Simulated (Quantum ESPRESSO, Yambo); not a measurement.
A series of runs on MgO (Periclase).

The database entry behind the starting cell differs from later determinations by our own check (about 0.1 % long), so it need not match the best structure at ambient conditions.

```xyz
2
Lattice="0.0000 2.1085 2.1085 2.1085 0.0000 2.1085 2.1085 2.1085 0.0000" Properties=species:S:1:pos:R:3 pbc="T T T"
Mg    0.0000    0.0000    0.0000
O     2.1085    2.1085    2.1085
```

The cell and positions come from the Crystallography Open Database and are kept as given unless a step says otherwise.

G0W0 on PBE (4×4×4 mesh, Godby-Needs plasmon pole) with the bands raised and the other setting held. Program: Yambo 5.3.0.

| run | 1000 / bands | G0W0 gap (eV) |
| --- | --- | --- |
| 229 bands, screening to 210.9 eV | 4.367 | 7.047 |
| 166 bands, screening to 210.9 eV | 6.024 | 7.029 |
| 63 bands, screening to 210.9 eV | 15.87 | 6.923 |
| 35 bands, screening to 210.9 eV | 28.57 | 6.868 |
| 20 bands, screening to 210.9 eV | 50 | 6.922 |

Fit the values against 1000 / bands by a straight line and predict the withheld run, 110 bands, screening to 210.9 eV (1000 / bands = 9.091). How good is the prediction?

Least squares: the means are x = 20.97 and y = 6.958 eV; Σ(x − x̄)(y − ȳ) = -4.1 and Σ(x − x̄)² = 1426, so the slope is -0.002876.

G0W0: 7.018 −0.00288 x eV, with an r.m.s. residual of 0.049 eV. It predicts 6.992 eV; the run gave 6.993 eV, a miss of +0.001 eV, 1 % of the range of the series. The miss is well under the scatter of the fit, which is partly luck.

With all rows in place the slope between neighbours lies between -0.01155 and +0.002513, so the series is no line and its intercept is not to be trusted.

Bands and cutoff are coupled, so one setting never gives the basis limit.

Limits: not at the basis limit; coarse k mesh.

Wall times in the study that this comes from, which may hold more runs than are used here (PBE, MgO, 2 atoms, cutoff 76 Ry), all on 4 MPI ranks of Arm Neoverse V1, shared host:

| program | run | k-mesh | bands | wall time |
| --- | --- | --- | --- | --- |
| Quantum ESPRESSO's pw.x | SCF | 8×8×8 | – | 2.2 s |
| Quantum ESPRESSO's pw.x | states at fixed density | 4×4×4 | 229 | 7.3 s |

Each time is that of one step. Some steps read the files of earlier runs, which need not all be listed here.

[Paths, hosts, dates, memory and timing lines, banners, echoed tables and standing remarks are left out of the program output.]

[Logs are printed without paths, hosts, clocks, repeated set-up lines and the standing remarks that a program may print on its own settings, such as how far it seeks lower states.]

[Runs of the session that timed out or met a known fault of the program may be left out.]

[Hosts, paths, dates, database ids (printed as entryN), source tags and the programs' standing remarks are cut or masked in the printed files.]

[This study's Quantum ESPRESSO runs used version 7.5.]
